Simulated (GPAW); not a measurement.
Two runs on BaS (Fm-3m).

The structure is cubic, space group Fm-3m (No. 225). The conventional cell has a = 6.388 Å, b = 6.388 Å, c = 6.388 Å, α = 90.00°, β = 90.00°, γ = 90.00°. Ba has 6 S at 3.19 Å nearest. Nearest to S lie 6 Ba at 3.19 Å. Farther neighbours and most contacts between anions are not listed.

```
Ba S
1.0
     0.00000    3.19375    3.19375
     3.19375    0.00000    3.19375
     3.19375    3.19375    0.00000
Ba S
1 1
Direct
  0.00000 0.00000 0.00000
  0.50000 0.50000 0.50000
```

The cell and positions come from the Crystallography Open Database and are kept as given unless a step says otherwise. Spin-orbit coupling is left out unless a run names it.

The first (GPAW, G0W0 on PBE, PAW, 4×4×4 mesh, 357 bands, screening to 180 eV, Godby-Needs plasmon pole) moved the gap on the mesh from 2.13 eV to 3.49 eV.

Q: What gap does the second give (GPAW, one-shot Hartree-Fock on PBE, PAW, 4×4×4 mesh, static)?

8.98 eV, that is +5.49 eV from the first. Without screening, exchange opens the gap far too much.

Measured cost of this study's runs, whether or not they are used above (GPAW, BaS, 2 atoms, cutoff 450 eV), all on 4 MPI ranks of Arm Neoverse V1, shared host:

| run | level | k-mesh | bands | screening cutoff | frequencies | wall time |
| --- | --- | --- | --- | --- | --- | --- |
| SCF | PBE | 6×6×6 | – | – | – | 5.8 s |
| states at fixed density | PBE | 4×4×4 | 778 | – | – | 14 s |
| G0W0 | PBE | 4×4×4 | 357 | 180 eV | plasmon pole | 3.4 min |
| hybrid levels | Hartree-Fock on PBE | 4×4×4 | – | – | – | 3.7 s |

Each time is that of one step. Some steps read the files of earlier runs, which need not all be listed here.

[Paths, hosts, dates, memory and timing lines, banners, echoed tables and standing remarks are left out of the program output.]

[Logs are printed without paths, hosts, clocks, repeated set-up lines and the standing remarks that a program may print on its own settings, such as how far it seeks lower states.]

[Runs of the session that timed out or met a known fault of the program may be left out.]

[Hosts, paths, dates, database ids (printed as entryN), source tags and the programs' standing remarks are cut or masked in the printed files.]
